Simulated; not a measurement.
# Se_S (−1) in a 54-atom cell of ZnS (F-43m), part 2 of 2

Wanted: the geometry of Se_S at charge −1 in ZnS (F-43m), and the states that it brings. We take a cell of 54 host atoms with 1 S taken out and 1 Se put in.

Plane-wave PAW DFT, r2SCAN; relaxation and single points of a defect supercell at fixed charge in a uniform background.

So far: The starting structure; Geometry, r2SCAN.

### 3. Levels and charges at this geometry

Level of this step: plane-wave PAW DFT, r2SCAN; single point of a charged defect supercell on the structure relaxed with r2SCAN; PAW set soft_1.

Defect states can disperse in a cell of this size, so the energy is taken again at a 2×2×2 shifted mesh, on the relaxed structure. This run also reports how far each state near the gap is spread, and the spin density at the nuclei.

The sampling is now a 2×2×2 shifted mesh.

qm1_M1.point/input.yaml

```yaml
crystal:
  checkpoint: "../qm1_M1.relax.run"
  host: checkpoint
total_charge: -1
basis:
  ecutwfc: 500
  xc_grid: 2
hamiltonian:
  xc: r2scan
  pseudopotentials: { kind: paw, paw: { folder: soft_1 } }
kpoints:
  mp_grid: { grid: [2, 2, 2], shift: [0.5, 0.5, 0.5] }
magnetization:
  spin_polarized: true
  initial_magnetization: 1
  spin_locking: { lock_magnetization: hard }
scf:
  occupations: { method: fermi_dirac, width: 0.01 }
  max_iter: 100
output:
  forces: true
  eigenvalues: true
  charged_corrections:
    epsilon: 6.09
    static_epsilon: 9.21
    defect_position: [0.25, 0.583333, 0.583333]
  eigenstates: { localisation: true }
  populations: true
  efg: {}
  band_densities: [{ bands: [v1, v1] }, { bands: [c1, c1] }]
  write_density: true
  write_potential: true
  volumetric_format: npy
checkpoint:
  read: "../qm1_M1.relax.run"
  write: "../qm1_M1.point.run"
  compress: false
  write_wavefunctions: false
  write_every: 100000
```

Started as:

```console
dft run input.yaml --threads 4 --pin off --max-ram 15073MiB --backend cpu --events-out ev --progress --plain --runs-dir out
```

Numbers of over 12 decimals in the logs are rounded to 6 here.

The program printed:

```text
[...]
crystal.checkpoint: the structure is that of <dir>, a `relax` run, at its step 7: its result, under r2scan at a charge of -1 e; 54 atoms read, 0 with a starting moment; crystal.structure_sha256 for this input is
[...]
Crystal: 54 atoms, lattice volume = 1057.178 Å³
Basis set: ecut = 500 eV, 26813 PW (Γ), exchange–correlation on 180×180×180 points (8 copies of the dense FFT grid, shifted against one another)
Bands: 303, of which v1, the nominal top of the filled ones, is band 249 counted from 1 (248 counted from 0)
Symmetry: 1 space group operations
[...]
k-points: 4 of 8 (time reversal used)
[...]
Stability of the state it starts from, as read at its close in the collinear treatment: not read, because the mixer in use, unlike msr1, does not test its closes by its own steps (another_mixer); its run was given moments
Starting moments: Σ|m| = 1 μB on 54 of 54 sites; this step starts from the density that it was given
[...]
SCF iter  12: F=-118865.831922 eV  HF=-118865.831922 eV  |F-HF|=7.09e-9  |Δ(HF+E_count)|=   1.59e-8  Δρ=6.42e-7 (↑6.42e-7 ↓6.40e-7)  dr2=9.11e-9  dr2_τ=6.37e-11  dr2_m=1.30e-10  M=1.000 μB ∫|m|=1.015 μB  ethr=4.12e-12  ⟨swp⟩=7.5  Hψ=14178  notcnv=0
SCF 1 converged in 12 iterations: F = -118865.831922 eV  dr2 = 9.11e-9
[...]
this state was not tested for a lower state beside it, because the mixer in use, unlike msr1, does not test its closes by its own steps (another_mixer; see scf.mixing.algorithm and scf.lower_state_search)
SCF converged after 12 iterations
Magnetization: 1.0000 μB (249.0000 up, 248.0000 down)
Absolute magnetization: 1.0268 μB (∫|ρ↑−ρ↓|, with the PAW one-centre terms)
[...]
Per-site moments (μB) at R_I (Å): [(0.0072831, 0.959767), (0.00888861, 0.959211), (0.0069943, 0.958932), [... 51 left out ...]
Free energy (F): -118865.831922 eV
[...]
Internal energy: -118865.825018 eV  (E = F + TS)
E sigma→0 (E₀):  -118865.828470 eV
Entropy (-TS):   -0.006904 eV (-0.128 meV/atom)
Fermi energy:    9.181347 (↑ 9.541098, ↓ 7.234632) eV
[...]
--- Forces (eV/Å), atoms counted from 1 ---
  atom   1  Zn     0.02290705     0.04787097     0.04847111
  atom   2  S     -0.04804705    -0.02778698    -0.02768393
  [... 1 atom left out ...]
  atom   4  S     -0.02415289    -0.03738238    -0.02490910
  [... 3 atoms left out ...]
  atom   8  S     -0.02450390    -0.02385659    -0.03695733
  [... 1 atom left out ...]
  atom  10  Se    -0.03369355    -0.03345482    -0.03269203
  [... 6 atoms left out ...]
  atom  17  Zn     0.05561904     0.01593334     0.01582918
  [... 4 atoms left out ...]
  atom  22  S     -0.02683681    -0.04347535    -0.03252885
  [... 3 atoms left out ...]
  atom  26  S     -0.02609070    -0.03357069    -0.04442265
  [... 1 atom left out ...]
  atom  28  S     -0.04458144    -0.04559887    -0.04642340
  atom  29  Zn     0.01616954     0.05323612     0.01501406
  [... 3 atoms left out ...]
  atom  33  Zn     0.01568983     0.01566250     0.05341165
  [... 1 atom left out ...]
  atom  35  Zn     0.04927381     0.04903578     0.04915074
  [... 19 atoms left out ...]
  max |Σ_I F_I| component: 4.63e-4 eV/Å
--- PAW observables at the nuclei: V_zz in 10²¹ V/m², potentials from the cell's mean, atoms counted from 1 ---
  [... 6 lines on atoms farther from the defect left out ...]
  atom   4  S  V_zz =    -0.533390   η = 0.7744   by run symmetry: allowed
            electrostatic potential = -1632.831053 V   contact ρ = 19866.213451 e/Å³   contact ρ_s (e/Å³): all electrons +0.711038, valence +0.697440
  [... 6 lines on atoms farther from the defect left out ...]
  atom   8  S  V_zz =    -0.535132   η = 0.7743   by run symmetry: allowed
[...]
atom  10  Se V_zz =    +0.193457   η = 0.0559   by run symmetry: allowed
[...]
atom  17  Zn V_zz =    +0.725191   η = 0.5668   by run symmetry: allowed
[...]
atom  22  S  V_zz =    -0.664275   η = 0.4983   by run symmetry: allowed
[...]
atom  26  S  V_zz =    -0.666106   η = 0.4979   by run symmetry: allowed
[...]
atom  28  S  V_zz =    -0.548565   η = 0.7435   by run symmetry: allowed
[...]
atom  29  Zn V_zz =    +0.724132   η = 0.5427   by run symmetry: allowed
[...]
atom  33  Zn V_zz =    +0.724525   η = 0.5441   by run symmetry: allowed
[...]
atom  35  Zn V_zz =    +0.474251   η = 0.0043   by run symmetry: allowed
[...]
--- Charged-cell corrections in eV (Makov–Payne, q = -1.000 e, ε = 6.090 of the electrons, 9.210 with the ions) ---
[...]
E_corr1          = +0.335193  (monopole, q²α_M/2εL)
  F Makov-Payne    = n/a  (the rows are of the electrons' constant alone; dft place-levels tells what screens the charge)
[...]
--- Band table (eV; the first three rows and the last of 8) ---
[...]
[... further k-points left out ...]
--- Löwdin populations: 54 sites ---
  site symbol       q [e]    m [muB]
     0     Zn     10.6912     0.0164
     1      S      7.1424     0.0077
  [... 1 atom left out ...]
     3      S      7.1411     0.0066
  [... 3 atoms left out ...]
     7      S      7.1411     0.0066
  [... 1 atom left out ...]
     9     Se     17.1443     0.0047
  [... 6 atoms left out ...]
    16     Zn     10.6905     0.0121
  [... 4 atoms left out ...]
    21      S      7.1418     0.0068
  [... 3 atoms left out ...]
    25      S      7.1418     0.0068
  [... 1 atom left out ...]
    27      S      7.1418     0.0076
    28     Zn     10.6904     0.0120
  [... 3 atoms left out ...]
    32     Zn     10.6905     0.0120
  [... 1 atom left out ...]
    34     Zn     10.6942     0.0165
  [... 19 atoms left out ...]
  spilling = 0.011145 (of n_electrons = 497.000000)
--- Band densities, each state counted as filled ---
  window                                       electrons  max residual (eV)  cut levels
  bands: [v1, v1]                    1.000000 + 1.000000             2.6e-4           0
  bands: [c1, c1]                    1.000000 + 1.000000             4.1e-4           0
```

Elapsed: 8.2 min, on 4 threads of Arm Neoverse V1, shared host; peak memory 8.3 GiB.

Under r2SCAN at a 2×2×2 shifted mesh the largest force component on this structure is 0.06 eV/Å.

From eigenstates.tsv, first k-point; energies on the run's zero. The participation number counts the atoms that a state is spread over, of 54; bands count from 0.

```csv
spin,band,energy (eV),occupation,participation,largest share on,share
down,242,5.009,1.00,33.9,Se10,0.07
down,243,5.141,1.00,34.3,Se10,0.09
down,244,5.218,1.00,37.5,Se10,0.07
down,245,5.218,1.00,37.5,Se10,0.07
down,246,5.636,1.00,38.5,Se10,0.06
down,247,5.636,1.00,38.5,Se10,0.06
down,248,8.826,0.00,53.1,Zn37,0.02
down,249,9.549,0.00,52.6,Zn11,0.02
down,250,9.711,0.00,51.5,Zn3,0.03
down,251,9.860,0.00,51.0,Zn35,0.03
down,252,9.883,0.00,50.7,Zn39,0.03
up,244,5.210,1.00,37.6,Se10,0.07
up,245,5.210,1.00,37.6,Se10,0.07
up,246,5.629,1.00,38.5,Se10,0.06
up,247,5.629,1.00,38.5,Se10,0.06
up,248,8.775,1.00,53.1,Zn1,0.02
up,249,9.495,0.99,52.3,Zn35,0.02
up,250,9.654,0.00,51.0,Zn3,0.03
up,251,9.821,0.00,50.8,Zn35,0.03
up,252,9.845,0.00,50.6,Zn39,0.03
up,253,9.845,0.00,50.7,Zn43,0.03
up,254,9.913,0.00,44.2,Zn3,0.04
```

Valence electrons by atom (Löwdin), nearest atoms first, with the excess over far atoms of the same element, which can also hold differences between inequivalent host sites (the log counts sites from 0):

```csv
atom,distance from the centre (Å),electrons,excess
Se10,0.01,17.144,-
Zn35,2.41,10.694,0.005
Zn33,2.42,10.690,0.001
Zn29,2.42,10.690,0.001
Zn17,2.43,10.691,0.001
S26,3.82,7.142,0.000
S22,3.82,7.142,0.000
S8,3.83,7.141,-0.001
```

The atoms' spheres hold 0.38 of the 1 μB, none over 0.01 μB.

Isotropic hyperfine couplings from the contact spin densities (Fermi contact term with core polarisation, no dipolar part), the largest:

```csv
atom,isotope,distance from the centre (Å),contact spin density (e/Å³),A (MHz)
Se10,77Se,0.01,0.703,89.3
Zn43,67Zn,7.00,1.08,44.7
Zn39,67Zn,7.00,1.08,44.7
Zn1,67Zn,7.00,1.08,44.6
Zn45,67Zn,4.47,1.02,42.3
Zn7,67Zn,4.48,1.02,42.3
Zn3,67Zn,4.48,1.02,42.3
S30,33S,6.60,0.823,41.9
S34,33S,6.60,0.822,41.9
S18,33S,6.60,0.822,41.9
```

Valence density in the ac plane at fractional y = 0.583, through the centre, with atoms of S and Se within 0.45 Å of it. It is the smooth field of the valence electrons, not physical close to the nuclei.

Ten steps, logarithmic in the rise over the least value, from '0' (0 e/Å³) to '9' (34 e/Å³), each cell a mean:
```
11111232221111112322211111232221
10001232122100012212221001122122
21000122222100001222221000022222
21000011222100000122221000001222
10000000111100000001111000000111
10000000011100000000111000000001
11100000001111000000111100000011
11111122111111111211112111122111
11111246421111112322211111222221
10001259962100012212321001232122
21000126973100001222221000122222
21000012332100000122221000001222
10000000111100000001111000000111
10000000011100000000111000000001
21100000001110000000111100000001
12111121111221111211112111122111
11111232221111112322211111222221
10001232122100012212221001122122
21000122222100001222221000022222
21000012222100000122221000001222
10000000111100000001111000000111
11000000011100000000111000000001
21100000011210000000111100000001
12111122111221111211112111122111
```
Columns run along a (11.4 Å), rows up along c (11.4 Å). Atoms in or near the plane, at fractional coordinates: S at (0.25, 0.25), Se at (0.25, 0.58), S at (0.25, 0.92), S at (0.58, 0.25), S at (0.58, 0.58), S at (0.58, 0.92), S at (0.92, 0.25), S at (0.91, 0.58), S at (0.91, 0.92).

Electrostatic potential energy in the ac plane at fractional y = 0.583, through the centre, with atoms of S and Se within 0.45 Å of it. With pseudopotentials it is smooth inside the atoms' cores, unlike the true potential.

Ten even steps from '_' (-35 eV) to '@' (11 eV), each cell a mean:
```
%%####%%%%**..__::**%%%%####%%%%==__..--##%%####%%%%##::__..==%%
%%@@@@@@@@##......__++%%@@@@@@%%++__....::##@@@@@@@@%%::__..__==
##@@@@@@@@@@++..____--%%@@@@@@@@%%--______++%%@@@@@@@@##::____..
##@@@@@@@@@@@@##==--++%%@@@@@@@@@@%%**----**%%@@@@@@@@@@%%++--==
%%@@@@@@@@@@@@@@@@%%%%@@@@@@@@@@@@@@@@%%%%%%@@@@@@@@@@@@@@@@%%%%
%%%%@@@@@@@@@@@@@@%%%%%%%%@@@@@@@@@@@@@@%%##%%@@@@@@@@@@@@@@%%%%
++**%%@@@@@@@@@@@@%%**++**%%@@@@@@@@@@@@##++++##@@@@@@@@@@@@%%**
++++##%%%%##**##%%%%%%++++##%%%%######%%%%**==++##%%%%####%%%%##
%%##%%%%%%++++##****%%%%##%%%%%%==....--##%%####%%%%##::__..++%%
%%@@@@@@%%****@@@@##**%%@@@@@@%%++__......##@@@@@@@@%%::__..__==
##@@@@@@@@%%**##@@%%++##@@@@@@@@%%==______++%%@@@@@@@@##::____..
##@@@@@@@@@@%%##++++++##@@@@@@@@@@%%**----**%%@@@@@@@@@@##++--==
%%@@@@@@@@@@@@@@%%%%%%%%@@@@@@@@@@@@@@%%%%%%@@@@@@@@@@@@@@@@%%%%
%%%%@@@@@@@@@@@@@@%%%%%%@@@@@@@@@@@@@@@@%%%%%%@@@@@@@@@@@@@@%%%%
==++%%@@@@@@@@@@@@%%**++##%%@@@@@@@@@@@@##++++##@@@@@@@@@@@@%%**
++==**%%@@%%####%%%%##++++##%%%%%%####%%%%**==++##%%%%####%%%%%%
%%####%%%%**....::**%%######%%%%==....--##%%####%%%%##::__..++%%
%%@@@@@@@@**......__**%%@@@@@@%%++__......##@@@@@@@@%%::__..__--
##@@@@@@@@%%++..____--%%@@@@@@@@%%--______++%%@@@@@@@@##::____..
##@@@@@@@@@@@@##==--++%%@@@@@@@@@@%%**----**%%@@@@@@@@@@%%++--==
%%@@@@@@@@@@@@@@%%%%%%@@@@@@@@@@@@@@@@%%%%%%@@@@@@@@@@@@@@@@%%%%
%%%%@@@@@@@@@@@@@@%%%%%%@@@@@@@@@@@@@@@@%%%%%%@@@@@@@@@@@@@@%%%%
==++%%@@@@@@@@@@@@%%**==**%%@@@@@@@@@@@@##++++##@@@@@@@@@@@@%%**
++==**%%%%%%####%%%%##====##%%%%%%####%%%%**==++%%%%%%####%%%%%%
```
Columns run along a (11.4 Å; values clipped at the 3rd and 97th percentile), rows up along c (11.4 Å). Atoms in or near the plane, at fractional coordinates: S at (0.25, 0.25), Se at (0.25, 0.58), S at (0.25, 0.92), S at (0.58, 0.25), S at (0.58, 0.58), S at (0.58, 0.92), S at (0.92, 0.25), S at (0.91, 0.58), S at (0.91, 0.92).

From the caveats of place-levels on the r2SCAN run of this state at a 2×2×2 shifted mesh, each cut to its opening words:

- charge −1 (1 μB): it parts from the run at its places by a charge that spreads by about 4.2 Å along one vector (1.6 Å or more is wide), by its potential at epsilon 6.09, taken [...]
- charge −1 (1 μB): a band-filling correction moves a carrier to the host's band edge, which changes its energy by -1.120 eV
- charge −1 (1 μB): its moments are held at its close (magnetization.spin_locking), by a field of 0.358 eV a Bohr magneton, and its energy and levels are of the state that this [...]
- charge −1 (1 μB): flagged: stability check not made

### 4. Results

| Quantity | Value |
| --- | --- |
| charge | −1 |
| total moment | 1.00 μB, locked in the input |
| energy gained in the first finished relaxation of this state as set up | 0.74 eV, from the randomly displaced start |
| largest displacement from the ideal sites | 0.09 Å |
| neighbours of Se10 | Zn 2.41, Zn 2.42, Zn 2.42, Zn 2.42, S 3.83, S 3.83, S 3.83, S 3.83, S 3.83, S 3.83, S 3.83, S 3.83, S 3.83, S 3.83 Å |
| move of Se10 off its site | 0.00 Å |
| states at the filling edge | filled in part |

In words: At charge −1 the cell relaxes by 0.74 eV from its start (a figure that depends in part on that start) in its first finished relaxation; after the last one (r2SCAN) atoms stand up to 0.09 Å from the ideal sites. place-levels (r2SCAN) holds charge −1 at 1 μB, and puts (0/−1) at 2.70 eV (with band filling) above the valence top, with a gap of 2.70 eV. The energy fell by 0.743 eV from the randomly displaced start; against the sites as typed, Zn17 ends farthest off, by 0.09 Å, once the mean shift is taken out. Against a neutral run at the same places, place-levels reads the difference in charge as wide (4.17 Å where it is widest against the cell, wide from 1.62 Å); the carrier so read can be that of either run. Under r2SCAN at a 2×2×2 shifted mesh, some levels at the filling edge are filled in part, under a smearing of 0.01 eV. Under r2SCAN at a 2×2×2 shifted mesh, the place-levels run that reads this state adds a band-filling term of -1.12 eV, which it does where it finds carriers beyond a band edge of the host. Under r2SCAN the spin or a carrier reads as spread out; as far as it is, those hyperfine couplings shrink as the cell grows and aren't those of a centre alone. Limits: r2SCAN makes the gap too small and tends to spread out bound carriers.

[Logs are printed without paths, hosts, clocks, repeated set-up lines and the standing remarks that a program may print on its own settings, such as how far it seeks lower states.]

[Hosts, paths, dates, database ids (printed as entryN), source tags and the programs' standing remarks are cut or masked in the printed files.]

[A defect's name tells the site on which it was built; relaxed atoms can leave that site.]

[For some hosts the program warned that the k-mesh of the response run may be too coarse for force constants and the static dielectric constant; such warnings are not shown here.]
